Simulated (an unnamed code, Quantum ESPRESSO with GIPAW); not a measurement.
# Solid-state NMR of AlO(OH) by GIPAW

Aim: the magnetic shielding tensor of every site in AlO(OH) and the field gradients at its nuclei.

Method: DFT, PBEsol, plane-wave PAW (pslibrary 1.0.0 recipes), scalar-relativistic, GIPAW; a patched development version of the program, in Quantum ESPRESSO with GIPAW 8.0dev (patched build).

**1. The structure**

It takes space group P1 (No. 1, triclinic). Conventional cell: a = 2.963 Å, b = 3.738 Å, c = 6.804 Å, α = 80.25°, β = 78.36°, γ = 89.64°. Nearest to Al lie 6 O at 1.87 to 1.99 Å. Al has 5 O at 1.73 to 2.22 Å nearest. Nearest to O lie 1 H at 1.04 Å and 2 Al at 1.87 to 1.93 Å. Nearest to O lie 1 H at 1.53 Å and 2 Al at 1.73 to 1.74 Å. O has 4 Al at 1.92 to 2.03 Å nearest. Nearest to O lie 1 H at 1.00 Å and 3 Al at 1.89 to 2.22 Å. Farther neighbours and most contacts between anions are not listed.

The cell is a computed entry of the Materials Project; it need not be the form that is stable at ambient conditions.

This structure had its atoms relaxed beforehand (DFT, PBEsol, plane-wave PAW, default files (PAW set soft_2), scalar-relativistic, the unnamed code), starting from the database entry, since shieldings follow bond lengths closely.

**2. The SCF step**

First the ground state. The response equations take the occupied wavefunctions as exact, so conv_thr is set much tighter than for an energy. No empty states are asked for: the response is solved without them. The mesh has a spacing of 0.48 Å⁻¹ at most. The PAW files were made with ld1.x from the pslibrary 1.0.0 recipes, with GIPAW reconstruction switched on.

Input file scf.in:

```
&control
  calculation = 'scf'
  prefix = 'x'
  outdir = './tmp/'
  pseudo_dir = './'
/
&system
  ibrav = 0
  nat = 8
  ntyp = 3
  ecutwfc = 55
  ecutrho = 330
  nbnd = 16
/
&electrons
  conv_thr = 1.0d-10
  mixing_beta = 0.7
  electron_maxstep = 100
/
ATOMIC_SPECIES
  Al 26.982 Al.pbesol-n-kjpaw_psl.1.0.0-gipaw.UPF
  O 15.999 O.pbesol-n-kjpaw_psl.1.0.0-gipaw.UPF
  H 1.008 H.pbesol-kjpaw_psl.1.0.0-gipaw.UPF
CELL_PARAMETERS angstrom
  2.96270900 0.00000000 0.00000000
  0.02377800 3.73813400 0.00000000
  1.37322100 1.14317200 6.56475400
ATOMIC_POSITIONS crystal
  Al 0.69904384 0.20245319 0.63598269
  Al 0.37247953 0.79615768 0.32909380
  O 0.10310416 0.14692465 0.81685051
  O 0.93290104 0.84740531 0.19257019
  O 0.27423023 0.26592499 0.44141867
  O 0.61740910 0.70703410 0.62049603
  H 0.02922022 0.04071459 0.97128450
  H 0.33475587 0.67504150 0.73148861
K_POINTS automatic
  5 4 2 1 1 1
```

The run is started by

```bash
$ mpirun -np 4 pw.x -nk 4 -in scf.in > scf.out
```

Log:

```text
bravais-lattice index     =            0
     lattice parameter (alat)  =       5.5987  a.u.
     unit-cell volume          =     490.6354 (a.u.)^3
     number of atoms/cell      =            8
     number of atomic types    =            3
     number of electrons       =        32.00
     number of Kohn-Sham states=           16
     kinetic-energy cutoff     =      55.0000  Ry
     charge density cutoff     =     330.0000  Ry
     scf convergence threshold =      1.0E-10
     mixing beta               =       0.7000
     number of iterations used =            8  plain     mixing
     Exchange-correlation= SLA-PW-PSX-PSC
                           (   1   4  10   8   0   0   0)
[...]
Al                3.00    26.98200     Al( 1.00)
     O                 6.00    15.99900     O ( 1.00)
     H                 1.00     1.00800     H ( 1.00)

     No symmetry found
[...]
number of k points=    20
[...]
Dense  grid:    49655 G-vectors     FFT dimensions: (  36,  45,  75)

     Smooth grid:    27029 G-vectors     FFT dimensions: (  27,  36,  64)

     Check: negative core charge=   -0.000003

     Initial potential from superposition of free atoms

     starting charge      31.9956, renormalised to      32.0000
     Starting wfcs are   26 randomized atomic wfcs

     Self-consistent Calculation

     iteration #  1     ecut=    55.00 Ry     beta= 0.70
     Davidson diagonalization with overlap
     ethr =  1.00E-02,  avg # of iterations =  2.0

     total energy              =    -243.63202868 Ry
     estimated scf accuracy    <       1.67537793 Ry

     iteration #  2     ecut=    55.00 Ry     beta= 0.70
     Davidson diagonalization with overlap
     ethr =  5.24E-03,  avg # of iterations =  6.0

     total energy              =    -244.54666675 Ry
     estimated scf accuracy    <       0.59570948 Ry

     iteration #  3     ecut=    55.00 Ry     beta= 0.70
     Davidson diagonalization with overlap
     ethr =  1.86E-03,  avg # of iterations =  2.9

     total energy              =    -244.56581062 Ry
     estimated scf accuracy    <       0.20019053 Ry

[...]
total energy              =    -244.68579708 Ry
[...]
iteration # 36     ecut=    55.00 Ry     beta= 0.70
     Davidson diagonalization with overlap
     ethr =  3.78E-12,  avg # of iterations =  2.0

     total energy              =    -244.68579708 Ry
     estimated scf accuracy    <          1.6E-09 Ry

     iteration # 37     ecut=    55.00 Ry     beta= 0.70
     Davidson diagonalization with overlap
     ethr =  3.78E-12,  avg # of iterations =  4.2

     End of self-consistent calculation
     [one-electron energies left out]

!    total energy              =    -244.68579708 Ry
     total all-electron energy =     -1572.490582 Ry
     estimated scf accuracy    <          9.2E-11 Ry

     The total energy is the sum of the following terms:
     one-electron contribution =     -65.94713873 Ry
     hartree contribution      =      52.12581256 Ry
     xc contribution           =     -36.60110525 Ry
     ewald contribution        =     -90.19414287 Ry
     one-center paw contrib.   =    -104.06922278 Ry

     convergence has been achieved in  37 iterations
[...]
JOB DONE.
```

The job ended after 36 s (4 MPI ranks of Arm Neoverse V2, shared host; peak memory 0.58 GiB).

It converged in 37 cycles to an estimated accuracy of 9e-11 Ry, on 20 irreducible k-points.

**3. Shieldings**

A uniform field breaks periodicity, so gipaw.x applies it as a wave of small q and takes the limit. It solves for the first-order states, builds the induced current and gets the field at each nucleus by Biot–Savart; the PAW spheres add what the smooth waves miss near the nuclei. pawproj makes the reconstruction use the PAW data sets' own projectors.

Input file nmr.in:

```
&inputgipaw
  job = 'nmr'
  prefix = 'x'
  tmp_dir = './tmp/'
  restart_mode = 'from_scratch'
  verbosity = 'low'
  q_gipaw = 0.01
  spline_ps = .true.
  conv_threshold = 1.0d-14
  use_nmr_macroscopic_shape = .false.
  pawproj(1) = .true.
  pawproj(2) = .true.
  pawproj(3) = .true.
/
```

The run is started by

```bash
$ mpirun -np 4 gipaw.x -in nmr.in > nmr.out
```

Log:

```text
[banner, memory and clock lines left out]
[a note of our patched build left out]

     Parallelizing q-star over 1 images

     IMPORTANT: XC functional enforced from input :
     Exchange-correlation= PBESOL
                           (   1   4  10   8   0   0   0)
     Any further DFT definition will be discarded
     Please, verify this is what you really want

     Check: negative core charge=   -0.000003
[...]
projs nearly linearly dependent: l=0  n1,n2= 1, 2  s=  0.99970544
[...]
alpha_pv=     40.3295 eV

     spline_ps is .false., expect some extrapolation errors

     q-space interpolation up to    66.00 Rydberg

     GIPAW job: nmr
     NMR macroscopic correction: no
[...]
Computing the magnetic susceptibility     isolve=0    ethr=  0.1000E-13
     Starting from scratch
     k-point #    1 of    20      pool #  1    cpu time:       0.8
[...]
End of magnetic susceptibility calculation

     f-sum rule (1st term):
           -30.0023          0.0004          0.0178
             0.0004        -29.9988          0.0099
             0.0180          0.0104        -30.0234

     f-sum rule (2nd term):
            -0.6555          0.0004         -0.0149
             0.0004         -0.6782         -0.0068
            -0.0150         -0.0070         -0.6467

     f-sum rule (should be   -30.6815):
           -30.6578          0.0008          0.0030
             0.0008        -30.6770          0.0032
             0.0031          0.0034        -30.6702

[... susceptibilities left out ...]
     Contributions to the NMR chemical shifts: -------------------------------

     Macroscopic shape contribution in ppm:                    0.00
             0.0000          0.0000          0.0000
             0.0000          0.0000          0.0000
             0.0000          0.0000          0.0000

     Core contribution in ppm:

     Atom  1  Al  pos: (  0.995448  0.500837  1.409207)  core sigma:         765.91
     Atom  2  Al  pos: (  0.531405  1.131517  0.729204)  core sigma:         765.91
     Atom  3  O   pos: (  0.482895  0.500564  1.809973)  core sigma:         270.50
     Atom  4  O   pos: (  1.028959  1.143499  0.426696)  core sigma:         270.50
     Atom  5  O   pos: (  0.480963  0.505848  0.978093)  core sigma:         270.50
     Atom  6  O   pos: (  0.910685  1.131506  1.374892)  core sigma:         270.50
     Atom  7  H   pos: (  0.479739  0.426144  2.152167)  core sigma:           0.00
     Atom  8  H   pos: (  0.679220  1.133967  1.620828)  core sigma:           0.00

     Bare contribution in ppm:

     Atom  1  Al  pos: (  0.995448  0.500837  1.409207)  bare sigma:         -18.67
[...]
Atom  2  Al  pos: (  0.531405  1.131517  0.729204)  bare sigma:         -18.12
[...]
Atom  3  O   pos: (  0.482895  0.500564  1.809973)  bare sigma:          51.66
[...]
Atom  4  O   pos: (  1.028959  1.143499  0.426696)  bare sigma:          55.96
[...]
Atom  5  O   pos: (  0.480963  0.505848  0.978093)  bare sigma:          39.51
[...]
Atom  6  O   pos: (  0.910685  1.131506  1.374892)  bare sigma:          44.90
[...]
Atom  7  H   pos: (  0.479739  0.426144  2.152167)  bare sigma:           8.48
[...]
Atom  8  H   pos: (  0.679220  1.133967  1.620828)  bare sigma:          13.24
[...]
Diamagnetic contribution in ppm:

     Atom  1  Al  pos: (  0.995448  0.500837  1.409207)  dia sigma:           2.17
[...]
Atom  2  Al  pos: (  0.531405  1.131517  0.729204)  dia sigma:           2.21
[...]
Atom  3  O   pos: (  0.482895  0.500564  1.809973)  dia sigma:          18.22
[...]
Atom  4  O   pos: (  1.028959  1.143499  0.426696)  dia sigma:          18.03
[...]
Atom  5  O   pos: (  0.480963  0.505848  0.978093)  dia sigma:          17.82
[...]
Atom  6  O   pos: (  0.910685  1.131506  1.374892)  dia sigma:          18.17
[...]
Atom  7  H   pos: (  0.479739  0.426144  2.152167)  dia sigma:           0.83
[...]
Atom  8  H   pos: (  0.679220  1.133967  1.620828)  dia sigma:           0.93
[...]
Paramagnetic contribution in ppm:

     Atom  1  Al  pos: (  0.995448  0.500837  1.409207)  para sigma:        -213.28
[...]
Atom  2  Al  pos: (  0.531405  1.131517  0.729204)  para sigma:        -246.79
[...]
Atom  3  O   pos: (  0.482895  0.500564  1.809973)  para sigma:          51.57
[...]
Atom  4  O   pos: (  1.028959  1.143499  0.426696)  para sigma:          63.23
[...]
Atom  5  O   pos: (  0.480963  0.505848  0.978093)  para sigma:          27.01
[...]
Atom  6  O   pos: (  0.910685  1.131506  1.374892)  para sigma:          34.69
[...]
Atom  7  H   pos: (  0.479739  0.426144  2.152167)  para sigma:           0.00
[...]
Atom  8  H   pos: (  0.679220  1.133967  1.620828)  para sigma:           0.00
[...]
Paramagnetic US occ-occ contribution in ppm:

     Atom  1  Al  pos: (  0.995448  0.500837  1.409207)  para_oo sigma:          -0.78
[...]
Atom  2  Al  pos: (  0.531405  1.131517  0.729204)  para_oo sigma:          -1.58
[...]
Atom  3  O   pos: (  0.482895  0.500564  1.809973)  para_oo sigma:          -0.74
[...]
Atom  4  O   pos: (  1.028959  1.143499  0.426696)  para_oo sigma:          -1.17
[...]
Atom  5  O   pos: (  0.480963  0.505848  0.978093)  para_oo sigma:          -0.83
[...]
Atom  6  O   pos: (  0.910685  1.131506  1.374892)  para_oo sigma:          -0.65
[...]
Atom  7  H   pos: (  0.479739  0.426144  2.152167)  para_oo sigma:           0.00
[...]
Atom  8  H   pos: (  0.679220  1.133967  1.620828)  para_oo sigma:           0.00
[...]
Paramagnetic US L_R Q_R contribution in ppm:

     Atom  1  Al  pos: (  0.995448  0.500837  1.409207)  para_lq sigma:           0.35
[...]
Atom  2  Al  pos: (  0.531405  1.131517  0.729204)  para_lq sigma:          -1.95
[...]
Atom  3  O   pos: (  0.482895  0.500564  1.809973)  para_lq sigma:        -204.81
[...]
Atom  4  O   pos: (  1.028959  1.143499  0.426696)  para_lq sigma:        -208.05
[...]
Atom  5  O   pos: (  0.480963  0.505848  0.978093)  para_lq sigma:        -208.48
[...]
Atom  6  O   pos: (  0.910685  1.131506  1.374892)  para_lq sigma:        -203.79
[...]
Atom  7  H   pos: (  0.479739  0.426144  2.152167)  para_lq sigma:           0.00
[...]
Atom  8  H   pos: (  0.679220  1.133967  1.620828)  para_lq sigma:           0.00
[...]
Total NMR chemical shifts in ppm: ---------------------------------------
     (adopting the Simpson convention for anisotropy and asymmetry)-----------

     Atom  1  Al  pos: (  0.995448  0.500837  1.409207)  Total sigma:         535.69
           545.2563         -0.3891          2.5308
            -0.4058        531.0329          0.9486
             5.2199          1.9692        530.7828

     Al      1    anisotropy:     15.81    eta:    0.3095
[...]
Atom  2  Al  pos: (  0.531405  1.131517  0.729204)  Total sigma:         499.68
           573.9480         -0.0708        -14.7406
            -0.9102        450.7736         -3.3634
           -18.7122         -2.0875        474.3101

     Al      2    anisotropy:    115.51    eta:    0.2796
[...]
Atom  3  O   pos: (  0.482895  0.500564  1.809973)  Total sigma:         186.41
           174.7611          1.1201        -21.9262
            -1.1928        172.8116         -6.1198
           -13.7220        -10.1537        211.6464

     O       3    anisotropy:     50.48    eta:    0.2175
[...]
Atom  4  O   pos: (  1.028959  1.143499  0.426696)  Total sigma:         198.50
           193.8968         -1.4877          2.6343
            -1.5956        170.8454        -12.5376
             5.0478        -10.1214        230.7606

     O       4    anisotropy:     52.12    eta:    0.7125
[...]
Atom  5  O   pos: (  0.480963  0.505848  0.978093)  Total sigma:         145.53
           131.6163         -0.3673         23.9953
            -0.2466        162.9655         -0.5159
            18.5478          0.0510        142.0073

     O       5    anisotropy:    -45.92    eta:    0.1412
[...]
Atom  6  O   pos: (  0.910685  1.131506  1.374892)  Total sigma:         163.83
           157.3225         -0.5783         -6.7958
            -0.2431        192.6623          2.6698
            -7.1590          0.9371        141.4978

     O       6    anisotropy:     43.37    eta:    0.7302
[...]
Atom  7  H   pos: (  0.479739  0.426144  2.152167)  Total sigma:           9.31
            -2.8718          0.0936         -0.5910
            -0.0229         -2.8677         -8.6030
            -0.1965         -8.6733         33.6706

     H       7    anisotropy:     39.46    eta:    0.0735
[...]
Atom  8  H   pos: (  0.679220  1.133967  1.620828)  Total sigma:          14.16
            14.6235         -0.2627         -8.8229
            -0.2334         14.0449          0.5788
            -8.2198          0.3941         13.8207

     H       8    anisotropy:     12.93    eta:    0.9665
[...]
```

It took 3 min on 4 MPI ranks; peak memory 0.34 GiB.

The f-sum rule is met to 0.024 of 30.7 (0.08 %). Converged shieldings require that this miss be small, but a small miss does not prove them.

From the symmetric part of each tensor, with principal values σ11 ≤ σ22 ≤ σ33: σ_iso is their mean, the span is σ33 − σ11 and the skew 3(σ_iso − σ22)/span. (gipaw.x prints an anisotropy in another convention.)

```csv
site,atom no.,atoms in cell,σ_iso (ppm),span (ppm),skew
Al(1),1,1,535.7,17.4,0.63
Al(2),2,1,499.7,126.3,0.66
O(1),3,1,186.4,54.1,0.73
O(2),4,1,198.5,64.5,0.23
O(3),5,1,145.5,48.1,-0.82
O(4),6,1,163.8,53.9,0.22
H(1),7,1,9.31,40.42,0.90
H(2),8,1,14.16,17.10,0.03
```

The macroscopic shape term is switched off. For a spherical sample the valence susceptibility of this run would add about 8 ppm to every site, a rough estimate, since the susceptibility converges slowly and lacks part of the PAW terms. Differences within the crystal don't depend on it, but shieldings of different compounds can't be compared to better than a few ppm without it.

In this run the largest span is that of Al(2) (site symmetry 1), with principal values 450.4, 471.9 and 576.7 ppm.

How the isotropic values are made up (ppm). The core part is that of the free atom's core; bare is the current of the smooth valence states; the last two are what the PAW spheres add to the diamagnetic and the paramagnetic current:

```csv
site,core,bare,"reconstruction, dia","reconstruction, para"
Al(1),765.9,-18.7,2.2,-213.7
Al(2),765.9,-18.1,2.2,-250.3
O(1),270.5,51.7,18.2,-154.0
O(2),270.5,56.0,18.0,-146.0
O(3),270.5,39.5,17.8,-182.3
O(4),270.5,44.9,18.2,-169.7
H(1),0.0,8.5,0.8,0.0
H(2),0.0,13.2,0.9,0.0
```

[end of part 1 of 2]

[Banner, clock, file and message-heading lines were taken out of the pw.x and gipaw.x logs.]

[Logs are printed without paths, hosts, clocks, repeated set-up lines and the standing remarks that a program may print on its own settings, such as how far it seeks lower states.]

[Hosts, paths, dates, database ids (printed as entryN), source tags and the programs' standing remarks are cut or masked in the printed files.]

[Where no reference line passes its bar on scatter, no shift is given, so a measured shift of this compound may stand uncompared.]
